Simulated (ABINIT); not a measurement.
## KMgF3 (Pm-3m): G0W0 in ABINIT against the plane-wave cutoff

Aim: move the plane-wave cutoff of a G0W0 run on KMgF3 (Pm-3m) over a wide range.

Method: PBE and many-body steps on it, plane waves, in ABINIT 10.8.3.

### Step 1. The starting structure

Symmetry: Pm-3m, No. 221, cubic system. The conventional cell has a = 3.986 Å, b = 3.986 Å, c = 3.986 Å, α = 90.00°, β = 90.00°, γ = 90.00°. Nearest to K lie 12 F at 2.82 Å. Nearest to Mg lie 6 F at 1.99 Å. F has 2 Mg at 1.99 Å and 4 K at 2.82 Å nearest. Farther neighbours and most contacts between anions are not listed.

The cell and positions come from the Crystallography Open Database and are kept as given unless a step says otherwise.

### Step 2. Empty states on the mesh, 2×2×2 mesh, 130 bands

This step: ABINIT 10.8.3; DFT, PBE, plane waves, norm-conserving pseudopotentials.

The sums over transitions need many empty states on a uniform mesh; this step solves for them.

The input, run.abi:

```
acell 3*1.0 Angstrom
rprim 
  3.985900000000 0.000000000000 0.000000000000
  0.000000000000 3.985900000000 0.000000000000
  0.000000000000 0.000000000000 3.985900000000
ntypat 3
znucl 19 12 9
natom 5
typat 1 2 3 3 3
xred 
  0.500000000000 0.500000000000 0.500000000000
  0.000000000000 0.000000000000 0.000000000000
  0.500000000000 0.000000000000 0.000000000000
  0.000000000000 0.500000000000 0.000000000000
  0.000000000000 0.000000000000 0.500000000000
pp_dirpath "pseudos"
pseudos "K.upf, Mg.upf, F.upf"
ecut 38
ngkpt 2 2 2
nshiftk 1
shiftk 0 0 0
kptopt 1
chksymbreak 0
irdden 1
istwfk *1
nband 130
prtvol 0
optdriver 6
gwr_task "HDIAGO"
paral_kgb 0
occopt 1
indata_prefix "in"
outdata_prefix "out"
tmpdata_prefix "tmp"
```

The run is started by

```console
$ OMP_NUM_THREADS=1 mpirun -n 4 abinit run.abi > log
```

Numbers of over 12 decimals in the logs are rounded to 6 here.

The log of the run:

```text
.Version 10.8.3 of ABINIT. v10.8.2 released Aug 2026.

 Symmetries : space group Pm -3 m (#221); Bravais cP (primitive cubic)
[... echo of the input left out ...]
== DATASET  1 ==================================================================
-   mpi_nproc: 4, omp_nthreads: 1 (-1 if OMP is not activated)

--- !DatasetInfo
iteration_state: {dtset: 1, }
dimensions: {natom: 5, nkpt: 4, mband: 130, nsppol: 1, nspinor: 1, nspden: 1, mpw: 4801, }
cutoff_energies: {ecut:  38.0, pawecutdg:  -1.0, }
[...]
Indirect band gap semiconductor
 Fundamental gap:     7.353 (eV)
   VBM:     0.825 (eV) at k: [ 5.0000E-01,  5.0000E-01,  5.0000E-01]
   CBM:     8.179 (eV) at k: [ 0.0000E+00,  0.0000E+00,  0.0000E+00]
 Direct gap:         7.679 (eV) at k: [ 0.0000E+00,  0.0000E+00,  0.0000E+00]

== END DATASET(S) ==============================================================
================================================================================

 -outvars: echo values of variables after computation  --------
           etotal      0.0000000000E+00
            nband         130
             nkpt           4
          spgroup         221
 [... the other variables as echoed above ...]

 Calculation completed.
```

Wall time 78 s (4 MPI ranks of Arm Neoverse V1, shared host); peak memory 5.1 GiB; 5.2 min of CPU time.

Numbers from this step:

```
gap                                                           : 7.353 eV
k of the valence top                                          : 0.5, 0.5, 0.5
k of the conduction bottom                                    : 0, 0, 0
least direct gap                                              : 7.679 eV
k points computed                                             : 4
lowest point of the top converged band, above the valence top : 75.4994 eV
```

On this mesh the gap is 7.353 eV.

The density comes from a self-consistent run that is not shown.

### Step 3. Empty states on the mesh, 2×2×2 mesh, 50 bands

Changes to run.abi since step 2:

```diff
@@ -17,3 +17,3 @@
 pseudos "K.upf, Mg.upf, F.upf"
-ecut 38
+ecut 23
 ngkpt 2 2 2
@@ -23,10 +23,10 @@
 chksymbreak 0
+iscf -2
 irdden 1
 istwfk *1
-nband 130
+nband 50
+nbdbuf 4
+tolwfr 1e-09
+nstep 60
 prtvol 0
-optdriver 6
-gwr_task "HDIAGO"
-paral_kgb 0
-occopt 1
 indata_prefix "in"
```

The log of the run:

```text
.Version 10.8.3 of ABINIT. v10.8.2 released Aug 2026.

 Symmetries : space group Pm -3 m (#221); Bravais cP (primitive cubic)
[... echo of the input left out ...]
== DATASET  1 ==================================================================
-   mpi_nproc: 4, omp_nthreads: 1 (-1 if OMP is not activated)

--- !DatasetInfo
iteration_state: {dtset: 1, }
dimensions: {natom: 5, nkpt: 4, mband: 50, nsppol: 1, nspinor: 1, nspden: 1, mpw: 2301, }
cutoff_energies: {ecut:  23.0, pawecutdg:  -1.0, }
[...]
0.74032    0.82946    0.82946    0.94637    0.94637    0.94637    0.96916    0.96916
   0.96916    1.00235    1.10026    1.10026    1.16667    1.16667    1.16667    1.20110
   1.20110    1.20110
 prteigrs : prtvol=0 or 1, do not print more k-points.

== END DATASET(S) ==============================================================
================================================================================

 -outvars: echo values of variables after computation  --------
            nband          50
             nkpt           4
          spgroup         221
 [... the other variables as echoed above ...]

 Calculation completed.
```

Run time: 5.5 s. Hardware: 4 MPI ranks; peak memory 0.24 GiB; 21 s of CPU time.

Numbers from this step:

```
gap                                                           : 7.237 eV
k of the valence top                                          : 0.5, 0.5, 0
k of the conduction bottom                                    : 0, 0, 0
least direct gap                                              : 7.522 eV
k points computed                                             : 4
lowest point of the top converged band, above the valence top : 29.75 eV
```

On this mesh the gap is 7.237 eV.

### Step 4. Empty states on the mesh, 2×2×2 mesh, 50 bands

Changes to run.abi since step 3:

```diff
@@ -17,3 +17,3 @@
 pseudos "K.upf, Mg.upf, F.upf"
-ecut 23
+ecut 30
 ngkpt 2 2 2
```

The log of the run:

```text
.Version 10.8.3 of ABINIT. v10.8.2 released Aug 2026.

 Symmetries : space group Pm -3 m (#221); Bravais cP (primitive cubic)
[... echo of the input left out ...]
== DATASET  1 ==================================================================
-   mpi_nproc: 4, omp_nthreads: 1 (-1 if OMP is not activated)

--- !DatasetInfo
iteration_state: {dtset: 1, }
dimensions: {natom: 5, nkpt: 4, mband: 50, nsppol: 1, nspinor: 1, nspden: 1, mpw: 3407, }
cutoff_energies: {ecut:  30.0, pawecutdg:  -1.0, }
[...]
0.73939    0.82504    0.82504    0.94286    0.94286    0.94286    0.96076    0.96076
   0.96076    1.00153    1.10303    1.10303    1.16271    1.16271    1.16271    1.19558
   1.19558    1.19558
 prteigrs : prtvol=0 or 1, do not print more k-points.

== END DATASET(S) ==============================================================
================================================================================

 -outvars: echo values of variables after computation  --------
            nband          50
             nkpt           4
          spgroup         221
 [... the other variables as echoed above ...]

 Calculation completed.
```

It took 7.3 s on 4 MPI ranks; peak memory 0.25 GiB; 29 s of CPU time.

Numbers from this step:

| Item | Value |
| --- | --- |
| gap | 7.351 eV |
| k of the valence top | 0.5, 0.5, 0.5 |
| k of the conduction bottom | 0, 0, 0 |
| least direct gap | 7.683 eV |
| k points computed | 4 |
| lowest point of the top converged band, above the valence top | 29.70 eV |

On this mesh the gap is 7.351 eV.

### Step 5. Empty states on the mesh, 2×2×2 mesh, 50 bands

Changes to run.abi since step 4:

```diff
@@ -17,3 +17,3 @@
 pseudos "K.upf, Mg.upf, F.upf"
-ecut 30
+ecut 48
 ngkpt 2 2 2
```

The log of the run:

```text
.Version 10.8.3 of ABINIT. v10.8.2 released Aug 2026.

 Symmetries : space group Pm -3 m (#221); Bravais cP (primitive cubic)
[... echo of the input left out ...]
== DATASET  1 ==================================================================
-   mpi_nproc: 4, omp_nthreads: 1 (-1 if OMP is not activated)

--- !DatasetInfo
iteration_state: {dtset: 1, }
dimensions: {natom: 5, nkpt: 4, mband: 50, nsppol: 1, nspinor: 1, nspden: 1, mpw: 6816, }
cutoff_energies: {ecut:  48.0, pawecutdg:  -1.0, }
[...]
0.73900    0.82474    0.82474    0.94190    0.94190    0.94190    0.95839    0.95839
   0.95839    1.00109    1.10315    1.10315    1.16219    1.16219    1.16219    1.19422
   1.19422    1.19422
 prteigrs : prtvol=0 or 1, do not print more k-points.

== END DATASET(S) ==============================================================
================================================================================

 -outvars: echo values of variables after computation  --------
            nband          50
             nkpt           4
          spgroup         221
 [... the other variables as echoed above ...]

 Calculation completed.
```

Wall time 11 s (4 MPI ranks); peak memory 0.3 GiB.

Numbers from this step:

```
gap                                                           : 7.354 eV
k of the valence top                                          : 0.5, 0.5, 0.5
k of the conduction bottom                                    : 0, 0, 0
least direct gap                                              : 7.679 eV
k points computed                                             : 4
lowest point of the top converged band, above the valence top : 29.68 eV
```

On this mesh the gap is 7.354 eV.

### Step 6. Screening, 2×2×2 mesh, 46 bands, screening to 106.1 eV

The RPA dielectric matrix is built and inverted for each q.

This step: RPA screening on PBE, plane waves, norm-conserving pseudopotentials.

Changes to run.abi since step 5:

```diff
@@ -17,3 +17,3 @@
 pseudos "K.upf, Mg.upf, F.upf"
-ecut 48
+ecut 23
 ngkpt 2 2 2
@@ -23,10 +23,11 @@
 chksymbreak 0
-iscf -2
-irdden 1
 istwfk *1
-nband 50
-nbdbuf 4
-tolwfr 1e-09
-nstep 60
-prtvol 0
+occopt 1
+irdwfk 1
+optdriver 3
+nband 46
+ecuteps 3.9
+inclvkb 2
+awtr 1
+symchi 1
 indata_prefix "in"
```

The log of the run:

```text
.Version 10.8.3 of ABINIT. v10.8.2 released Aug 2026.

 Symmetries : space group Pm -3 m (#221); Bravais cP (primitive cubic)
[... echo of the input left out ...]
== DATASET  1 ==================================================================
-   mpi_nproc: 4, omp_nthreads: 1 (-1 if OMP is not activated)

--- !DatasetInfo
iteration_state: {dtset: 1, }
dimensions: {natom: 5, nkpt: 4, mband: 46, nsppol: 1, nspinor: 1, nspden: 1, mpw: 2301, }
cutoff_energies: {ecut:  23.0, pawecutdg:  -1.0, }
electrons: {nelect:   4.00000000E+01, charge:   0.00000000E+00, occopt:   1.00000000E+00, tsmear:   1.00000000E-02, }

 SCREENING: Calculation of the susceptibility and dielectric matrices

 Based on a program developped by R.W. Godby, V. Olevano, G. Onida, and L. Reining.
 Incorporated in ABINIT by V. Olevano, G.-M. Rignanese, and M. Torrent.
.Using double precision arithmetic ; gwpc =  8

[... cell and pseudopotentials left out ...]
--------------------------------------------------------------------------------

 ==== K-mesh for the wavefunctions ====
 Number of points in the irreducible wedge :     4
[... list of points left out ...]
 Together with 48 symmetry operations and time-reversal symmetry
 yields     8 points in the full Brillouin Zone.

 ==== Q-mesh for the screening function ====
 Number of points in the irreducible wedge :     4
[... list of points left out ...]
 Together with 48 symmetry operations and time-reversal symmetry
 yields     8 points in the full Brillouin Zone.

 setmesh: FFT mesh size selected  =    24x   24x   24
          total number of points  =        13824

 vcoul_init : cutoff-mode = AUXILIARY_FUNCTION
 q-points for optical limit:   1
     1)      0.000010    0.000020    0.000030

- screening: taking advantage of time-reversal symmetry
- Maximum band index for partially occupied states nbvw = 20
- Remaining bands to be divided among processors   nbcw = 26
- Number of bands treated by each node ~6

 Number of electrons calculated from density =   40.0000; Expected =   40.0000
 average of density, n =  0.093602
 r_s =    1.3663
 omega_plasma =   29.5119 [eV]

 calculating chi0 at frequencies [eV] :
  1    0.000000E+00    0.000000E+00
  2    0.000000E+00    2.951194E+01

--------------------------------------------------------------------------------
  q-point number  1        q = ( 0.000000, 0.000000, 0.000000) [r.l.u.]
--------------------------------------------------------------------------------
[... chi0 elements left out ...]
 For q-point:  0.000010 0.000020 0.000030
  dielectric constant =   1.9986
  dielectric constant without local fields =   2.1222

  Average fulfillment of the sum rule on Im[epsilon] for q-point    1 :     21.95  [%]
[... wings left out ...]
  q-point number  2        q = ( 0.500000, 0.000000, 0.000000) [r.l.u.]
--------------------------------------------------------------------------------
[... chi0 elements left out ...]
  Average fulfillment of the sum rule on Im[epsilon] for q-point    2 :     30.10  [%]

 [... 2 further q-points ...]
```

It took 4.2 s on 4 MPI ranks; peak memory 0.38 GiB; 16 s of CPU time.

This step gave:

- ε∞ with local fields, on this mesh, along the program's q direction: 1.999
- the same without local fields: 2.122
- plasma frequency: 29.51 eV
- plane waves in the screening matrix: 171

Local fields lower ε∞ by 6 %. On a Γ-centred mesh this coarse the value itself is usually too large, while a short band sum pulls it down.

### Step 7. 23 Ha

This step: G0W0 on PBE, plane waves, norm-conserving pseudopotentials.

Changes to run.abi since step 6:

```diff
@@ -26,8 +26,17 @@
 irdwfk 1
-optdriver 3
+optdriver 4
 nband 46
+gwcalctyp 0
+ecutsigx 23
+symsigma 1
+nkptgw 2
+kptgw 
+  0.5000000000 0.5000000000 0.0000000000
+  0.0000000000 0.0000000000 0.0000000000
+bdgw 
+  18 22
+  18 23
 ecuteps 3.9
-inclvkb 2
-awtr 1
-symchi 1
+irdscr 1
+ppmodel 1
 indata_prefix "in"
```

The log of the run:

```text
.Version 10.8.3 of ABINIT. v10.8.2 released Aug 2026.

 Symmetries : space group Pm -3 m (#221); Bravais cP (primitive cubic)
[... echo of the input left out ...]
== DATASET  1 ==================================================================
-   mpi_nproc: 4, omp_nthreads: 1 (-1 if OMP is not activated)

--- !DatasetInfo
iteration_state: {dtset: 1, }
dimensions: {natom: 5, nkpt: 4, mband: 46, nsppol: 1, nspinor: 1, nspden: 1, mpw: 2301, }
cutoff_energies: {ecut:  23.0, pawecutdg:  -1.0, }
electrons: {nelect:   4.00000000E+01, charge:   0.00000000E+00, occopt:   1.00000000E+00, tsmear:   1.00000000E-02, }

 SIGMA: Calculation of the GW corrections

 Based on a program developped by R.W. Godby, V. Olevano, G. Onida, and L. Reining.
 Incorporated in ABINIT by V. Olevano, G.-M. Rignanese, and M. Torrent.
.Using double precision arithmetic ; gwpc =  8

[... cell and pseudopotentials left out ...]
--------------------------------------------------------------------------------

 ==== K-mesh for the wavefunctions ====
 Number of points in the irreducible wedge :     4
[... list of points left out ...]
 Together with 48 symmetry operations and time-reversal symmetry
 yields     8 points in the full Brillouin Zone.

 ==== Q-mesh for screening function ====
 Number of points in the irreducible wedge :     4
[... list of points left out ...]
 Together with 48 symmetry operations and time-reversal symmetry
 yields     8 points in the full Brillouin Zone.

 vcoul_init : cutoff-mode = AUXILIARY_FUNCTION
 q-points for optical limit:   1
     1)      0.000010    0.000020    0.000030
 setmesh: FFT mesh size selected  =    36x   36x   36
          total number of points  =        46656

 Number of electrons calculated from density =   40.0000; Expected =   40.0000
 average of density, n =  0.093602
 r_s =    1.3663
 omega_plasma =   29.5119 [eV]

 === KS Band Gaps ===
  >>>> For spin  1
   Minimum direct gap =   7.5224 [eV], located at k-point      :   0.0000  0.0000  0.0000
   Fundamental gap    =   7.2369 [eV], Top of valence bands at :   0.5000  0.5000  0.0000
                                       Bottom of conduction at :   0.0000  0.0000  0.0000
 SIGMA fundamental parameters:
 PLASMON POLE MODEL  1
 number of plane-waves for SigmaX                 2301
 number of plane-waves for SigmaC and W            171
 number of plane-waves for wavefunctions          2301
 number of bands                                    46
 number of independent spin polarizations            1
 number of spinorial components                      1
 number of k-points in IBZ                           4
 number of q-points in IBZ                           4
 number of symmetry operations                      48
 number of k-points in BZ                            8
 number of q-points in BZ                            8
 number of frequencies for dSigma/dE                 9
 frequency step for dSigma/dE [eV]                0.25
 number of omega for Sigma on real axis              0
 max omega for Sigma on real axis  [eV]           0.00
 zcut for avoiding poles [eV]                     0.10

 EPSILON^-1 parameters (SCR file):
 dimension of the eps^-1 matrix on file            171
 dimension of the eps^-1 matrix used               171
 number of plane-waves for wavefunctions          2301
 number of bands                                    46
 number of q-points in IBZ                           4
 number of frequencies                               2
 number of real frequencies                          1
 number of imag frequencies                          1

 matrix elements of self-energy operator (all in [eV])

 Perturbative Calculation

--- !SelfEnergy_ee
iteration_state: {dtset: 1, }
kpoint     : [   0.500,    0.500,    0.000, ]
spin       : 1
KS_gap     :   10.947
QP_gap     :   16.162
Delta_QP_KS:    5.215
data: !SigmaeeData |
     Band     E0 <VxcDFT>   SigX SigC(E0)      Z dSigC/dE  Sig(E)    E-E0       E
       18  -0.052 -21.366 -28.670   4.782   0.829  -0.206 -23.456  -2.091  -2.143
       19  -0.052 -21.366 -28.670   4.782   0.829  -0.206 -23.456  -2.091  -2.143
       20   0.830 -22.789 -30.013   4.960   0.828  -0.208 -24.664  -1.875  -1.046
       21  11.777 -13.500  -7.597  -2.156   0.891  -0.122 -10.160   3.340  15.116
       22  12.647 -13.191  -7.289  -2.128   0.889  -0.124  -9.835   3.356  16.003

--- !SelfEnergy_ee
iteration_state: {dtset: 1, }
kpoint     : [   0.000,    0.000,    0.000, ]
spin       : 1
KS_gap     :    7.522
QP_gap     :   11.542
Delta_QP_KS:    4.019
data: !SigmaeeData |
     Band     E0 <VxcDFT>   SigX SigC(E0)      Z dSigC/dE  Sig(E)    E-E0       E
       18   0.544 -22.681 -29.862   4.873   0.830  -0.205 -24.595  -1.915  -1.371
       19   0.544 -22.681 -29.862   4.873   0.830  -0.205 -24.595  -1.915  -1.371
       20   0.544 -22.681 -29.862   4.873   0.830  -0.205 -24.595  -1.915  -1.371
       21   8.067 -10.712  -5.979  -2.396   0.901  -0.110  -8.608   2.105  10.171
       22  10.995 -10.041  -4.636  -2.255   0.904  -0.107  -7.194   2.846  13.841
       23  10.995 -10.041  -4.636  -2.255   0.904  -0.107  -7.194   2.846  13.841

== END DATASET(S) ==============================================================
================================================================================

 -outvars: echo values of variables after computation  --------
           etotal      0.0000000000E+00
            nband          46
             nkpt           4
          spgroup         221
 [... the other variables as echoed above ...]

 Calculation completed.
```

Wall time 4 s (4 MPI ranks); peak memory 0.43 GiB.

This step gave:

```yaml
g0w0_gap_on_the_points_computed: 11.22 eV
starting_gap_on_the_mesh: 7.237 eV
k_of_the_valence_top: 0.5, 0.5, 0
k_of_the_conduction_bottom: 0, 0, 0
z_at_the_valence_top: 0.828
z_at_the_conduction_bottom: 0.901
least_direct_g0w0_gap_on_the_computed_points: 11.54 eV
```

[end of part 1 of 2]

[Paths, hosts, dates, memory and timing lines, banners, echoed tables and standing remarks are left out of the program output.]

[Logs are printed without paths, hosts, clocks, repeated set-up lines and the standing remarks that a program may print on its own settings, such as how far it seeks lower states.]

[Runs of the session that timed out or met a known fault of the program may be left out.]

[Hosts, paths, dates, database ids (printed as entryN), source tags and the programs' standing remarks are cut or masked in the printed files.]

[G0W0 gaps are taken among the corrected bands and points alone; a level outside them can change the order at an edge.]

[Where the unnamed code stands beside ABINIT at settings called matched, ABINIT's density can come from a denser mesh and the files from another edition; pairs whose starting gaps differed by over 0.03 eV were left out, so agreement reads better than it is.]
